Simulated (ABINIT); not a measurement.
# PbI2 (P-3m1): G0W0 with ABINIT, start to end, part 2 of 3

How does a plane-wave GW calculation on PbI2 (P-3m1) run from the first input to the gap?

ABINIT 10.8.3; PBE and many-body steps on it, plane waves. Known limits of the many-body steps: not at the basis limit; no spin-orbit coupling; coarse k mesh.

So far. Step 2 (Ground state): The gap is direct, at (0.000, 0.000, 0.500).

### 3. Bands along the symmetry lines

Level of this step: DFT, PBE, plane waves, norm-conserving pseudopotentials (ABINIT).

Levels along a band path, at the cheap level, show where the edges lie and whether the meshes to come will hold them.

File run.abi:

```
acell 3*1.0 Angstrom
rprim 
  4.554999999978 0.000000000005 0.000000000000
  -2.277499999993 3.944745714217 0.000000000000
  0.000000000000 0.000000000000 6.977000000000
ntypat 2
znucl 82 53
natom 3
typat 1 2 2
xred 
  0.000000000000 0.000000000000 0.000000000000
  0.333333333333 0.666666666667 0.265000000000
  0.666666666667 0.333333333333 0.735000000000
pp_dirpath "pseudos"
pseudos "Pb.upf, I.upf"
ecut 34
iscf -2
irdden 1
kptopt 0
nkpt 75
kpt 
  0.00000000 0.00000000 0.00000000
  0.06250000 0.00000000 0.00000000
  0.12500000 0.00000000 0.00000000
  0.18750000 0.00000000 0.00000000
  0.25000000 0.00000000 0.00000000
  0.31250000 0.00000000 0.00000000
  0.37500000 0.00000000 0.00000000
  0.43750000 0.00000000 0.00000000
  0.50000000 0.00000000 0.00000000
  0.47916667 0.04166667 0.00000000
  0.45833333 0.08333333 0.00000000
  0.43750000 0.12500000 0.00000000
  0.41666666 0.16666666 0.00000000
  0.39583333 0.20833333 0.00000000
  0.37500000 0.25000000 0.00000000
  0.35416666 0.29166666 0.00000000
  0.33333333 0.33333333 0.00000000
  0.29166666 0.29166666 0.00000000
  0.25000000 0.25000000 0.00000000
  0.20833333 0.20833333 0.00000000
  0.16666666 0.16666666 0.00000000
  0.12500000 0.12500000 0.00000000
  0.08333333 0.08333333 0.00000000
  0.04166667 0.04166667 0.00000000
  0.00000000 0.00000000 0.00000000
  0.00000000 0.00000000 0.06250000
  0.00000000 0.00000000 0.12500000
  0.00000000 0.00000000 0.18750000
  0.00000000 0.00000000 0.25000000
  0.00000000 0.00000000 0.31250000
  0.00000000 0.00000000 0.37500000
  0.00000000 0.00000000 0.43750000
  0.00000000 0.00000000 0.50000000
  0.06250000 0.00000000 0.50000000
  0.12500000 0.00000000 0.50000000
  0.18750000 0.00000000 0.50000000
  0.25000000 0.00000000 0.50000000
  0.31250000 0.00000000 0.50000000
  0.37500000 0.00000000 0.50000000
  0.43750000 0.00000000 0.50000000
  0.50000000 0.00000000 0.50000000
  0.47916667 0.04166667 0.50000000
  0.45833333 0.08333333 0.50000000
  0.43750000 0.12500000 0.50000000
  0.41666666 0.16666666 0.50000000
  0.39583333 0.20833333 0.50000000
  0.37500000 0.25000000 0.50000000
  0.35416666 0.29166666 0.50000000
  0.33333333 0.33333333 0.50000000
  0.29166666 0.29166666 0.50000000
  0.25000000 0.25000000 0.50000000
  0.20833333 0.20833333 0.50000000
  0.16666666 0.16666666 0.50000000
  0.12500000 0.12500000 0.50000000
  0.08333333 0.08333333 0.50000000
  0.04166667 0.04166667 0.50000000
  0.00000000 0.00000000 0.50000000
  0.50000000 0.00000000 0.50000000
  0.50000000 0.00000000 0.43750000
  0.50000000 0.00000000 0.37500000
  0.50000000 0.00000000 0.31250000
  0.50000000 0.00000000 0.25000000
  0.50000000 0.00000000 0.18750000
  0.50000000 0.00000000 0.12500000
  0.50000000 0.00000000 0.06250000
  0.50000000 -0.00000000 0.00000000
  0.33333333 0.33333333 0.50000000
  0.33333333 0.33333333 0.43750000
  0.33333333 0.33333333 0.37500000
  0.33333333 0.33333333 0.31250000
  0.33333333 0.33333333 0.25000000
  0.33333333 0.33333333 0.18750000
  0.33333333 0.33333333 0.12500000
  0.33333333 0.33333333 0.06250000
  0.33333333 0.33333333 0.00000000
istwfk *1
nband 43
nbdbuf 2
tolwfr 1e-08
nstep 40
prtwf 0
prtvol 0
indata_prefix "in"
outdata_prefix "out"
tmpdata_prefix "tmp"
```

Started as:

```sh
OMP_NUM_THREADS=1 mpirun -n 8 abinit run.abi > log
```

Numbers of over 12 decimals in the logs are rounded to 6 here.

Output:

```text
.Version 10.8.3 of ABINIT. v10.8.2 released Aug 2026.

 Symmetries : space group P-3 m 1 (#164); Bravais hP (primitive hexag.)
[... echo of the input left out ...]
== DATASET  1 ==================================================================
-   mpi_nproc: 8, omp_nthreads: 1 (-1 if OMP is not activated)

--- !DatasetInfo
iteration_state: {dtset: 1, }
dimensions: {natom: 3, nkpt: 75, mband: 43, nsppol: 1, nspinor: 1, nspden: 1, mpw: 8051, }
cutoff_energies: {ecut:  34.0, pawecutdg:  -1.0, }
electrons: {nelect:   7.20000000E+01, charge:   0.00000000E+00, occopt:   1.00000000E+00, tsmear:   1.00000000E-02, }

 Real(R)+Recip(G) space primitive vectors, cartesian coordinates (Bohr,Bohr^-1):
 R(1)=  8.6077025  0.0000000  0.0000000  G(1)=  0.1161750  0.0670737  0.0000000
 R(2)= -4.3038513  7.4544890  0.0000000  G(2)=  0.0000000  0.1341474  0.0000000
 R(3)=  0.0000000  0.0000000 13.1846192  G(3)=  0.0000000  0.0000000  0.0758460
 Unit cell volume ucvol=  8.4600459E+02 bohr^3
 Angles (23,13,12)=  9.00000000E+01  9.00000000E+01  1.20000000E+02 degrees

 getcut: wavevector=  0.0000  0.0000  0.0000  ngfft=  48  48  72
         ecut(hartree)=     34.000   => boxcut(ratio)=   2.08046

--- Pseudopotential description ------------------------------------------------
- Pb Generated using ONCVPSP code by D. R. Hamann
- 82.00000  22.00000  220131                  znucl, zion, pspdat
12 -101130 3 -1 1692                          pspcod,pspxc,lmax,lloc,mmax
     nproj     2     2     2     1
  pspatm : epsatm=   27.21822286
         --- l  ekb(1:nproj) -->
             0   15.655587    1.914583
             1    7.187683    1.168328
             2    3.424574    0.432546
             3    9.337611
 pspatm: atomic psp has been read  and splines computed

- I Generated using ONCVPSP code by D. R. Hamann
- 53.00000  25.00000  220131                  znucl, zion, pspdat
12 -101130 3 -1 1188                          pspcod,pspxc,lmax,lloc,mmax
     nproj     2     2     2     2
  pspatm : epsatm=   25.72445091
         --- l  ekb(1:nproj) -->
[...]
pspatm: atomic psp has been read  and splines computed

--------------------------------------------------------------------------------

================================================================================
 prteigrs : about to open file out_EIG
 Non-SCF case, kpt    1 (  0.00000  0.00000  0.00000), residuals and eigenvalues=
  8.42E-09  7.67E-09  6.80E-09  2.50E-09  5.55E-09  3.16E-09  7.14E-09  3.06E-09
  5.74E-09  5.17E-09  3.42E-09  6.36E-09  6.52E-09  3.13E-09  4.22E-09  2.12E-09
  3.15E-09  1.76E-09  3.07E-09  6.95E-09  1.49E-09  8.28E-09  6.11E-09  8.71E-09
[...]
-6.2912E+00 -6.2912E+00 -4.9632E+00 -4.3328E+00 -4.3328E+00 -4.3327E+00
 -4.3327E+00 -4.3327E+00 -4.3327E+00 -2.8205E+00 -2.8204E+00 -2.8204E+00
 -1.4620E+00 -1.4620E+00 -1.4620E+00 -1.4610E+00 -1.4610E+00 -1.4605E+00
[...]
4.3991E-01
 Non-SCF case, kpt    3 (  0.12500  0.00000  0.00000), residuals and eigenvalues=
[...]
4.4198E-01
[...]
Non-SCF case, kpt   74 (  0.33333  0.33333  0.06250), residuals and eigenvalues=
[...]
4.8474E-01
 Non-SCF case, kpt   75 (  0.33333  0.33333  0.00000), residuals and eigenvalues=
[...]
5.3294E-02  5.3294E-02  6.0739E-02  8.6482E-02  8.6482E-02  1.2048E-01
  3.0444E-01  3.0444E-01  3.1484E-01  3.8340E-01  4.1121E-01  4.1121E-01
  4.8421E-01

--- !ResultsGS
iteration_state: {dtset: 1, }
comment   : Summary of ground state results
lattice_vectors:
- [  8.6077025,   0.0000000,   0.0000000, ]
- [ -4.3038513,   7.4544890,   0.0000000, ]
- [  0.0000000,   0.0000000,  13.1846192, ]
lattice_lengths: [   8.60770,    8.60770,   13.18462, ]
lattice_angles: [ 90.000,  90.000, 120.000, ] # degrees, (23, 13, 12)
lattice_volume:   8.4600459E+02
convergence: {deltae:  0.000E+00, res2:  0.000E+00, residm:  9.999E-09, diffor:  0.000E+00, }
etotal    :  -8.34905228E+02
entropy   :   0.00000000E+00
fermie    :   1.45798531E-01
cartesian_stress_tensor: null
pressure_GPa: null
xred      :
- [  0.0000E+00,   0.0000E+00,   0.0000E+00, Pb]
- [  3.3333E-01,   6.6667E-01,   2.6500E-01,  I]
- [  6.6667E-01,   3.3333E-01,   7.3500E-01,  I]
cartesian_forces: null
force_length_stats: {min: null, max: null, mean: null, }

 Integrated electronic density in atomic spheres:
 ------------------------------------------------
 Atom  Sphere_radius  Integrated_density
[...]
================================================================================

 ----iterations are completed or convergence reached----

 Mean square residual over all n,k,spin=   49.741E-10; max=  99.993E-10
 reduced coordinates (array xred) for    3 atoms
[...]
cartesian coordinates (angstrom) at end:
    1      0.000000     0.000000     0.000000
    2     -2.67e-12     2.629830     1.848905
    3      2.277500     1.314915     5.128095
 length scales=  1.889726125908  1.889726125908  1.889726125908 bohr
              =  1.000000000000  1.000000000000  1.000000000000 angstroms
 prteigrs : about to open file out_EIG
 Eigenvalues (hartree) for nkpt=  75  k points:
 kpt#   1, nband= 43, wtk=  1.00000, kpt=  0.0000  0.0000  0.0000 (reduced coord)
[...]
kpt#   2, nband= 43, wtk=  1.00000, kpt=  0.0625  0.0000  0.0000 (reduced coord)
[...]
kpt#   3, nband= 43, wtk=  1.00000, kpt=  0.1250  0.0000  0.0000 (reduced coord)
[...]
kpt#  74, nband= 43, wtk=  1.00000, kpt=  0.3333  0.3333  0.0625 (reduced coord)
[...]
0.41194    0.41194    0.48474
 kpt#  75, nband= 43, wtk=  1.00000, kpt=  0.3333  0.3333  0.0000 (reduced coord)
[...]
-0.44567   -0.44567   -0.44558   -0.27394   -0.27394   -0.12938    0.05329    0.05329
   0.06074    0.08648    0.08648    0.12048    0.30444    0.30444    0.31484    0.38340
   0.41121    0.41121    0.48421

== END DATASET(S) ==============================================================
================================================================================

 -outvars: echo values of variables after computation  --------
            nband          43
             nkpt          75
          spgroup         164
 [... the other variables as echoed above ...]

 Calculation completed.
```

It took 67 s on 8 MPI ranks of Arm Neoverse V2, shared host; peak memory 0.99 GiB; 8.9 min of CPU time.

Numbers from this step:

```
gap                        : 2.233 eV
k of the valence top       : 0, 0, 0.5
k of the conduction bottom : 0, 0, 0.5
least direct gap           : 2.233 eV
```

The gap is 2.233 eV, as in the run before at this level.

Electronic bands along the path, in eV, zero at the top of the highest filled band:

```
    point  band 33  band 34  band 35  band 36  band 37  band 38  band 39  band 40
        Γ    -1.02    -0.93    -0.93    -0.71     2.48     3.38     3.38     6.42
  halfway    -1.71    -0.76    -0.73    -0.23     2.85     3.65     3.75     5.90
        M    -2.09    -1.56    -0.78    -0.38     2.89     3.72     4.76     5.13
  halfway    -2.29    -1.50    -1.30    -0.50     3.61     3.98     4.69     5.60
        K    -2.31    -1.61    -1.61    -0.69     4.32     4.32     4.60     6.47
  halfway    -1.38    -1.31    -0.73    -0.27     3.35     3.54     3.87     6.18
        Γ    -1.02    -0.93    -0.93    -0.71     2.48     3.38     3.38     6.42
  halfway    -1.11    -0.82    -0.82    -0.27     2.36     3.28     3.28     6.56
        A    -1.16    -0.76    -0.76     0.00     2.23     3.19     3.19     6.47
  halfway    -1.54    -1.35    -0.97    -0.44     3.17     3.79     4.03     6.12
        L    -1.73    -1.34    -1.14    -0.66     3.25     3.77     4.17     5.85
  halfway    -2.20    -0.93    -0.85    -0.39     3.39     3.70     3.99     6.40
        H    -2.66    -0.77    -0.77    -0.08     3.39     3.39     4.19     7.10
  halfway    -1.77    -1.18    -1.07    -0.21     3.19     3.89     4.07     6.21
        A    -1.16    -0.76    -0.76     0.00     2.23     3.19     3.19     6.47
jump to L    -1.73    -1.34    -1.14    -0.66     3.25     3.77     4.17     5.85
  halfway    -2.00    -1.13    -0.95    -0.73     3.12     3.94     4.19     5.47
        M    -2.09    -1.56    -0.78    -0.38     2.89     3.72     4.76     5.13
jump to H    -2.66    -0.77    -0.77    -0.08     3.39     3.39     4.19     7.10
  halfway    -2.51    -1.16    -1.16    -0.37     3.84     3.84     4.40     6.70
        K    -2.31    -1.61    -1.61    -0.69     4.32     4.32     4.60     6.47
```

### 4. Empty states on the mesh, 3×3×2 mesh, 129 bands

The sums over transitions need many empty states on a uniform mesh; this step solves for them.

File run.abi:

```
acell 3*1.0 Angstrom
rprim 
  4.554999999978 0.000000000005 0.000000000000
  -2.277499999993 3.944745714217 0.000000000000
  0.000000000000 0.000000000000 6.977000000000
ntypat 2
znucl 82 53
natom 3
typat 1 2 2
xred 
  0.000000000000 0.000000000000 0.000000000000
  0.333333333333 0.666666666667 0.265000000000
  0.666666666667 0.333333333333 0.735000000000
pp_dirpath "pseudos"
pseudos "Pb.upf, I.upf"
ecut 34
ngkpt 3 3 2
nshiftk 1
shiftk 0 0 0
kptopt 1
chksymbreak 0
iscf -2
irdden 1
istwfk *1
nband 129
nbdbuf 10
tolwfr 1e-09
nstep 60
prtvol 0
indata_prefix "in"
outdata_prefix "out"
tmpdata_prefix "tmp"
```

Output:

```text
.Version 10.8.3 of ABINIT. v10.8.2 released Aug 2026.

 Symmetries : space group P-3 m 1 (#164); Bravais hP (primitive hexag.)
[... echo of the input left out ...]
== DATASET  1 ==================================================================
-   mpi_nproc: 8, omp_nthreads: 1 (-1 if OMP is not activated)
-    --> not optimal distribution: autoparal keyword recommended in input file <--

--- !DatasetInfo
iteration_state: {dtset: 1, }
dimensions: {natom: 3, nkpt: 6, mband: 129, nsppol: 1, nspinor: 1, nspden: 1, mpw: 8051, }
cutoff_energies: {ecut:  34.0, pawecutdg:  -1.0, }
electrons: {nelect:   7.20000000E+01, charge:   0.00000000E+00, occopt:   1.00000000E+00, tsmear:   1.00000000E-02, }

 Real(R)+Recip(G) space primitive vectors, cartesian coordinates (Bohr,Bohr^-1):
 R(1)=  8.6077025  0.0000000  0.0000000  G(1)=  0.1161750  0.0670737  0.0000000
 R(2)= -4.3038513  7.4544890  0.0000000  G(2)=  0.0000000  0.1341474  0.0000000
 R(3)=  0.0000000  0.0000000 13.1846192  G(3)=  0.0000000  0.0000000  0.0758460
 Unit cell volume ucvol=  8.4600459E+02 bohr^3
 Angles (23,13,12)=  9.00000000E+01  9.00000000E+01  1.20000000E+02 degrees

 getcut: wavevector=  0.0000  0.0000  0.0000  ngfft=  48  48  72
         ecut(hartree)=     34.000   => boxcut(ratio)=   2.08046

--- Pseudopotential description ------------------------------------------------
- Pb Generated using ONCVPSP code by D. R. Hamann
- 82.00000  22.00000  220131                  znucl, zion, pspdat
12 -101130 3 -1 1692                          pspcod,pspxc,lmax,lloc,mmax
     nproj     2     2     2     1
  pspatm : epsatm=   27.21822286
         --- l  ekb(1:nproj) -->
             0   15.655587    1.914583
             1    7.187683    1.168328
             2    3.424574    0.432546
             3    9.337611
 pspatm: atomic psp has been read  and splines computed

- I Generated using ONCVPSP code by D. R. Hamann
- 53.00000  25.00000  220131                  znucl, zion, pspdat
12 -101130 3 -1 1188                          pspcod,pspxc,lmax,lloc,mmax
     nproj     2     2     2     2
  pspatm : epsatm=   25.72445091
         --- l  ekb(1:nproj) -->
[...]
pspatm: atomic psp has been read  and splines computed

--------------------------------------------------------------------------------

================================================================================
 prteigrs : about to open file out_EIG
 Non-SCF case, kpt    1 (  0.00000  0.00000  0.00000), residuals and eigenvalues=
  3.11E-10  3.58E-10  9.68E-10  7.20E-10  7.19E-10  2.54E-10  3.82E-10  5.61E-10
  8.01E-10  9.45E-10  2.10E-10  5.76E-10  3.25E-10  4.80E-10  6.11E-10  4.12E-10
  5.75E-10  3.47E-10  6.80E-10  3.62E-10  3.30E-10  4.85E-10  1.32E-10  3.57E-10
[...]
2.22E-05
 -6.2912E+00 -6.2912E+00 -4.9632E+00 -4.3328E+00 -4.3328E+00 -4.3327E+00
 -4.3327E+00 -4.3327E+00 -4.3327E+00 -2.8205E+00 -2.8204E+00 -2.8204E+00
 -1.4620E+00 -1.4620E+00 -1.4620E+00 -1.4610E+00 -1.4610E+00 -1.4605E+00
[...]
1.4735E+00  1.4818E+00  1.4997E+00  1.4997E+00  1.5304E+00  1.5444E+00
  1.5444E+00  1.5769E+00  1.5783E+00  1.5784E+00  1.5823E+00  1.5862E+00
[...]
prteigrs : prtvol=0 or 1, do not print more k-points.

--- !ResultsGS
iteration_state: {dtset: 1, }
comment   : Summary of ground state results
lattice_vectors:
- [  8.6077025,   0.0000000,   0.0000000, ]
- [ -4.3038513,   7.4544890,   0.0000000, ]
- [  0.0000000,   0.0000000,  13.1846192, ]
lattice_lengths: [   8.60770,    8.60770,   13.18462, ]
lattice_angles: [ 90.000,  90.000, 120.000, ] # degrees, (23, 13, 12)
lattice_volume:   8.4600459E+02
convergence: {deltae:  0.000E+00, res2:  0.000E+00, residm:  9.975E-10, diffor:  0.000E+00, }
etotal    :  -8.34905228E+02
entropy   :   0.00000000E+00
fermie    :   1.45798531E-01
cartesian_stress_tensor: null
pressure_GPa: null
xred      :
- [  0.0000E+00,   0.0000E+00,   0.0000E+00, Pb]
- [  3.3333E-01,   6.6667E-01,   2.6500E-01,  I]
- [  6.6667E-01,   3.3333E-01,   7.3500E-01,  I]
cartesian_forces: null
force_length_stats: {min: null, max: null, mean: null, }

 Integrated electronic density in atomic spheres:
 ------------------------------------------------
 Atom  Sphere_radius  Integrated_density
[...]
================================================================================

 ----iterations are completed or convergence reached----

 Mean square residual over all n,k,spin=   48.371E-11; max=  99.754E-11
 reduced coordinates (array xred) for    3 atoms
[...]
0.333333333333      0.666666666667      0.265000000000
       0.666666666667      0.333333333333      0.735000000000

 cartesian coordinates (angstrom) at end:
    1      0.000000     0.000000     0.000000
    2     -2.67e-12     2.629830     1.848905
    3      2.277500     1.314915     5.128095
 length scales=  1.889726125908  1.889726125908  1.889726125908 bohr
              =  1.000000000000  1.000000000000  1.000000000000 angstroms
 prteigrs : about to open file out_EIG
 Eigenvalues (hartree) for nkpt=   6  k points:
 kpt#   1, nband=129, wtk=  0.05556, kpt=  0.0000  0.0000  0.0000 (reduced coord)
[...]
1.45408    1.45408    1.47350    1.48179    1.49971    1.49971    1.53038    1.54442
   1.54442    1.57685    1.57833    1.57835    1.58230    1.58621    1.58630    1.60405
   1.60680
 prteigrs : prtvol=0 or 1, do not print more k-points.

== END DATASET(S) ==============================================================
================================================================================

 -outvars: echo values of variables after computation  --------
            nband         129
             nkpt           6
          spgroup         164
 [... the other variables as echoed above ...]

 Calculation completed.
```

It took 42 s on 8 MPI ranks; peak memory 0.74 GiB.

This step gave:

```yaml
gap: 2.233 eV
k_of_the_valence_top: 0, 0, 0.5
k_of_the_conduction_bottom: 0, 0, 0.5
least_direct_gap: 2.233 eV
k_points_computed: 6
lowest_point_of_the_top_converged_band_above_the_valence_top: 37.68 eV
```

On this mesh the gap is 2.233 eV.

(Continued in part 3 of 3.)

[Paths, hosts, dates, memory and timing lines, banners, echoed tables and standing remarks are left out of the program output.]

[Logs are printed without paths, hosts, clocks, repeated set-up lines and the standing remarks that a program may print on its own settings, such as how far it seeks lower states.]

[Runs of the session that timed out or met a known fault of the program may be left out.]

[Hosts, paths, dates, database ids (printed as entryN), source tags and the programs' standing remarks are cut or masked in the printed files.]

[G0W0 gaps are taken among the corrected bands and points alone; a level outside them can change the order at an edge.]

[Where the unnamed code stands beside ABINIT at settings called matched, ABINIT's density can come from a denser mesh and the files from another edition; pairs whose starting gaps differed by over 0.03 eV were left out, so agreement reads better than it is.]
